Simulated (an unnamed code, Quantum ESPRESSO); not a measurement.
**LaAs (Fm-3m): what goes wrong in a phonon run**

Wanted: the program's answer to mistakes in the inputs for LaAs (Fm-3m).

Method: DFT LDA, scalar-relativistic, plane waves, JTH PAW pseudopotentials, in Quantum ESPRESSO 7.5.

## (1) The structure

Symmetry: Fm-3m, No. 225, cubic system. Conventional cell: a = 6.067 Å, b = 6.067 Å, c = 6.067 Å, α = 90.00°, β = 90.00°, γ = 90.00°. La has 6 As at 3.03 Å nearest. Nearest to As lie 6 La at 3.03 Å. Farther neighbours are not listed.

## (2) Self-consistent run for the response

The response is built on this ground state, so it is converged far tighter than an energy would need. Occupations are smeared.

Contents of scf.in:

```
 &control
    calculation='scf',
    prefix='x',
    outdir='./tmp',
    pseudo_dir='./pseudo',
    tprnfor=.true.,
    tstress=.true.,
 /
 &system
    ibrav=2,
    celldm(1)=11.46414381,
    nat=2,
    ntyp=2,
    ecutwfc=40.0,
    ecutrho=200.0,
    occupations='smearing',
    smearing='mv',
    degauss=0.02,
 /
 &electrons
    conv_thr=1.0d-12,
    mixing_beta=0.7,
    electron_maxstep=100,
 /
ATOMIC_SPECIES
 La    138.9055  La.upf
 As     74.9216  As.upf
ATOMIC_POSITIONS crystal
 La     0.500000000   0.500000000   0.500000000
 As     0.000000000   0.000000000   0.000000000
K_POINTS automatic
 10 10 10 0 0 0
```

Run with:

```
OMP_NUM_THREADS=1 mpirun -n 4 pw.x -nk 4 -in scf.in > scf.out
```

Output:

```text
[banners, grids, parts of the stress and lines that vanish by symmetry left out]
Program PWSCF v.7.5
     file La.upf: wavefunction(s)  5S 6S 5P 0P 5D 0D 4F 0F renormalized
     file As.upf: wavefunction(s)  4S 0S 0P 3D 0D renormalized
[...]
kinetic-energy cutoff     =      40.0000  Ry
     charge density cutoff     =     200.0000  Ry
     scf convergence threshold =      1.0E-12
[...]
Exchange-correlation= SLA PW NOGX NOGC
                           (   1   4   0   0   0   0   0)
[...]
48 Sym. Ops., with inversion, found
[...]
number of k points=    47  Marzari-Vanderbilt smearing, width (Ry)=  0.0200
[...]
End of self-consistent calculation
[...]
the Fermi energy is    10.2690 ev
!    total energy              =    -796.35315627 Ry
[...]
convergence has been achieved in  10 iterations
[...]
atom    1 type  1   force =     0.00000000    0.00000000    0.00000000
     atom    2 type  2   force =     0.00000000   -0.00000000    0.00000000
     Total force =     0.000000     Total SCF correction =     0.000000
[...]
total   stress  (Ry/bohr**3)                   (kbar)     P=       -0.01
[...]
XML data file, charge density, pseudopotentials, collected wavefunctions

   JOB DONE.
```

Run time: 11 s. Hardware: 4 MPI ranks of Arm Neoverse V2, shared host.

Numbers from this step:

```
volume per atom   : 27.91 Å³
pressure          : -0.001 GPa
gap on the k-mesh : 0 eV
```

The cell stands at -0.001 GPa, close enough for phonons.

## (3) Linear response at Γ

At q = 0 one unit cell holds all displacements; symmetry groups them into irreducible representations that are solved one by one. With smeared occupations no response to a homogeneous field can be asked.

Contents of ph.in:

```
phonons
 &inputph
    prefix='x',
    outdir='./tmp',
    fildyn='g.dyn',
    tr2_ph=1.0d-18,
    alpha_mix(1)=0.4,
    nmix_ph=8,
 /
0.000000000 0.000000000 0.000000000
```

Run with:

```
OMP_NUM_THREADS=1 mpirun -n 4 ph.x -nk 4 -in ph.in > ph.out
```

Output:

```text
[banners, grids, parts of the stress and lines that vanish by symmetry left out]
[banner, memory and clock lines left out]
Program PHONON v.7.5

     ./tmp/x.save/

     file La.upf: wavefunction(s)  5S 6S 5P 0P 5D 0D 4F 0F renormalized
     file As.upf: wavefunction(s)  4S 0S 0P 3D 0D renormalized

     IMPORTANT: XC functional enforced from input :
     Exchange-correlation= PW
                           (   1   4   0   0   0   0   0)
     Any further DFT definition will be discarded
     Please, verify this is what you really want

     G-vector sticks info

     Check: negative core charge=   -0.000013
     Reading collected, re-writing distributed wavefunctions in ./tmp/

     Number and degeneracy of irreps per q-point
       N         xq(1)         xq(2)         xq(3)   N irreps
       1   0.000000000   0.000000000   0.000000000       2
        3   3

     Calculation of q =    0.0000000   0.0000000   0.0000000

     phonons

     bravais-lattice index     =            2
     lattice parameter (alat)  =      11.4641  a.u.
     unit-cell volume          =     376.6733 (a.u.)^3
     number of atoms/cell      =            2
     number of atomic types    =            2
     kinetic-energy cut-off    =      40.0000  Ry
     charge density cut-off    =     200.0000  Ry
     convergence threshold     =      1.0E-18
     beta                      =       0.4000
     number of iterations used =            8
     Exchange-correlation= PW
                           (   1   4   0   0   0   0   0)

     celldm(1)=   11.46414  celldm(2)=    0.00000  celldm(3)=    0.00000
     celldm(4)=    0.00000  celldm(5)=    0.00000  celldm(6)=    0.00000

     crystal axes: (cart. coord. in units of alat)
               a(1) = ( -0.5000  0.0000  0.5000 )
               a(2) = (  0.0000  0.5000  0.5000 )
               a(3) = ( -0.5000  0.5000  0.0000 )

     reciprocal axes: (cart. coord. in units 2 pi/alat)
               b(1) = ( -1.0000 -1.0000  1.0000 )
               b(2) = (  1.0000  1.0000  1.0000 )
               b(3) = ( -1.0000  1.0000 -1.0000 )

     Atoms inside the unit cell:

     Cartesian axes

     site n.  atom      mass           positions (alat units)
        1  La    138.9055   tau(    1) = (   -0.50000    0.50000    0.50000  )
        2  As     74.9216   tau(    2) = (    0.00000    0.00000    0.00000  )

     Computing dynamical matrix for
                    q = (   0.0000000   0.0000000   0.0000000 )

     49 Sym.Ops. (with q -> -q+G )

     G cutoff =  665.8149  (  18053 G-vectors)     FFT grid: ( 40, 40, 40)
     G cutoff =  532.6519  (  12939 G-vectors)  smooth grid: ( 36, 36, 36)

     number of k points=    47  Marzari-Vanderbilt smearing, width (Ry)=  0.0200
                       cart. coord. in units 2pi/alat
        k(    1) = (   0.0000000   0.0000000   0.0000000), wk =   0.0020000
        k(    2) = (  -0.1000000   0.1000000  -0.1000000), wk =   0.0160000
        k(    3) = (  -0.2000000   0.2000000  -0.2000000), wk =   0.0160000
        [... further k-points left out ...]

     PseudoPot. # 1 for La read from file:
     ./pseudo/La.upf
     Pseudo is Projector augmented-wave + core cor, Zval = 11.0
     Shape of augmentation charge: SINC**2
     Using radial grid of 1101 points,  8 beta functions with:
                l(1) =   0
                l(2) =   0
                l(3) =   1
                l(4) =   1
                l(5) =   2
                l(6) =   2
                l(7) =   3
                l(8) =   3
     Q(r) pseudized with 0 coefficients

     PseudoPot. # 2 for As read from file:
     ./pseudo/As.upf
     Pseudo is Projector augmented-wave + core cor, Zval = 15.0
     Shape of augmentation charge: BESSEL
     Using radial grid of 1057 points,  6 beta functions with:
                l(1) =   0
                l(2) =   0
                l(3) =   1
                l(4) =   1
                l(5) =   2
                l(6) =   2
     Q(r) pseudized with 0 coefficients

     Mode symmetry, O_h (m-3m)  point group:

     Atomic displacements:
     There are    2 irreducible representations

     Representation     1      3 modes -  To be done

     Representation     2      3 modes -  To be done

     Alpha used in Ewald sum =   1.9000

     Representation #   1 modes #   1   2   3

     Self-consistent Calculation
      thresh= 1.000E-02 alpha_mix =  0.400 |ddv_scf|^2 =  4.491E-06
      thresh= 2.119E-04 alpha_mix =  0.400 |ddv_scf|^2 =  2.881E-07
      thresh= 5.367E-05 alpha_mix =  0.400 |ddv_scf|^2 =  1.871E-08
      thresh= 1.368E-05 alpha_mix =  0.400 |ddv_scf|^2 =  1.230E-09
      thresh= 3.506E-06 alpha_mix =  0.400 |ddv_scf|^2 =  7.331E-12
      thresh= 2.708E-07 alpha_mix =  0.400 |ddv_scf|^2 =  1.040E-12
      thresh= 1.020E-07 alpha_mix =  0.400 |ddv_scf|^2 =  1.242E-14
      thresh= 1.114E-08 alpha_mix =  0.400 |ddv_scf|^2 =  3.801E-17
      thresh= 6.165E-10 alpha_mix =  0.400 |ddv_scf|^2 =  1.003E-17
      thresh= 3.167E-10 alpha_mix =  0.400 |ddv_scf|^2 =  9.489E-21

     End of self-consistent calculation

     Convergence has been achieved

     Representation #   2 modes #   4   5   6

     Self-consistent Calculation
      thresh= 1.000E-02 alpha_mix =  0.400 |ddv_scf|^2 =  4.792E-07
      thresh= 6.922E-05 alpha_mix =  0.400 |ddv_scf|^2 =  1.768E-08
      thresh= 1.330E-05 alpha_mix =  0.400 |ddv_scf|^2 =  8.121E-10
      thresh= 2.850E-06 alpha_mix =  0.400 |ddv_scf|^2 =  2.159E-11
      thresh= 4.647E-07 alpha_mix =  0.400 |ddv_scf|^2 =  6.702E-13
      thresh= 8.186E-08 alpha_mix =  0.400 |ddv_scf|^2 =  1.144E-13
      thresh= 3.382E-08 alpha_mix =  0.400 |ddv_scf|^2 =  7.721E-16
      thresh= 2.779E-09 alpha_mix =  0.400 |ddv_scf|^2 =  2.361E-18
      thresh= 1.537E-10 alpha_mix =  0.400 |ddv_scf|^2 =  4.293E-19

     End of self-consistent calculation

     Convergence has been achieved

     Number of q in the star =    1
     List of q in the star:
          1   0.000000000   0.000000000   0.000000000

     Diagonalizing the dynamical matrix

     q = (    0.000000000   0.000000000   0.000000000 )

 **************************************************************************
     freq (    1) =       0.052681 [THz] =       1.757258 [cm-1]
     freq (    2) =       0.052681 [THz] =       1.757258 [cm-1]
     freq (    3) =       0.052681 [THz] =       1.757258 [cm-1]
     freq (    4) =       3.763456 [THz] =     125.535388 [cm-1]
     freq (    5) =       3.763456 [THz] =     125.535388 [cm-1]
     freq (    6) =       3.763456 [THz] =     125.535388 [cm-1]
 **************************************************************************

     Mode symmetry, O_h (m-3m)  point group:

     freq (   1-   3) =          1.8  [cm-1]   --> T_1u G_15  G_4- I
     freq (   4-   6) =        125.5  [cm-1]   --> T_1u G_15  G_4- I
```

The job ended after 2.7 min (4 MPI ranks).

This step gave:

```
largest acoustic frequency at the zone centre before the sum rule : 1.76 cm⁻¹
highest optical zone-centre mode (no LO-TO term)                  : 125.5 cm⁻¹
lowest optical zone-centre mode                                   : 125.5 cm⁻¹
```

The acoustic modes at Γ come out as far as 1.8 cm⁻¹ from zero, where they should vanish, a small numerical error.

## (4) Self-consistent run for the response: a wrong count of atoms

Edit scf.in of step 2 so:

```diff
@@ -11,3 +11,3 @@
     celldm(1)=11.46414381,
-    nat=2,
+    nat=3,
     ntyp=2,
@@ -20,5 +20,5 @@
  &electrons
-    conv_thr=1.0d-12,
+    conv_thr=1.0d-10,
     mixing_beta=0.7,
-    electron_maxstep=100,
+    electron_maxstep=60,
  /
```

Run with:

```
OMP_NUM_THREADS=1 mpirun -n 4 pw.x -nk 4 -in scf.in > scf.out
```

Output:

```text
[banner, memory and clock lines left out]
Program PWSCF v.7.5

 %%%%%%%%%%%%%%%%%%%%%%%%%%%%%%%%%%%%%%%%%%%%%%%%%%%%%%%%%%%%%%%%%%%%%%%%%%%%%%
     Error in routine read_cards (3):
     wrong number of columns in ATOMIC_POSITIONS
 %%%%%%%%%%%%%%%%%%%%%%%%%%%%%%%%%%%%%%%%%%%%%%%%%%%%%%%%%%%%%%%%%%%%%%%%%%%%%%

     stopping ...
[abort message of the MPI launcher left out]
[abort message of the MPI launcher left out]
```

It took 0.51 s on 4 MPI ranks.

The program refused the input: “Error in routine read_cards (3): wrong number of columns in ATOMIC_POSITIONS”.

The fault: a wrong count of atoms.

The count has to match the list of positions.

## (5) Results

```yaml
a_wrong_count_of_atoms_pw_x: refused: Error in routine read_cards (3): wrong number of columns in ATOMIC_POSITIONS
```

What this shows: An error message ends the chain for a wrong count of atoms.

[Host names and launcher messages were left out of these logs when they were recorded.]

[Logs are printed without paths, hosts, clocks, repeated set-up lines and the standing remarks that a program may print on its own settings, such as how far it seeks lower states.]

[Hosts, paths, dates, database ids (printed as entryN), source tags and the programs' standing remarks are cut or masked in the printed files.]
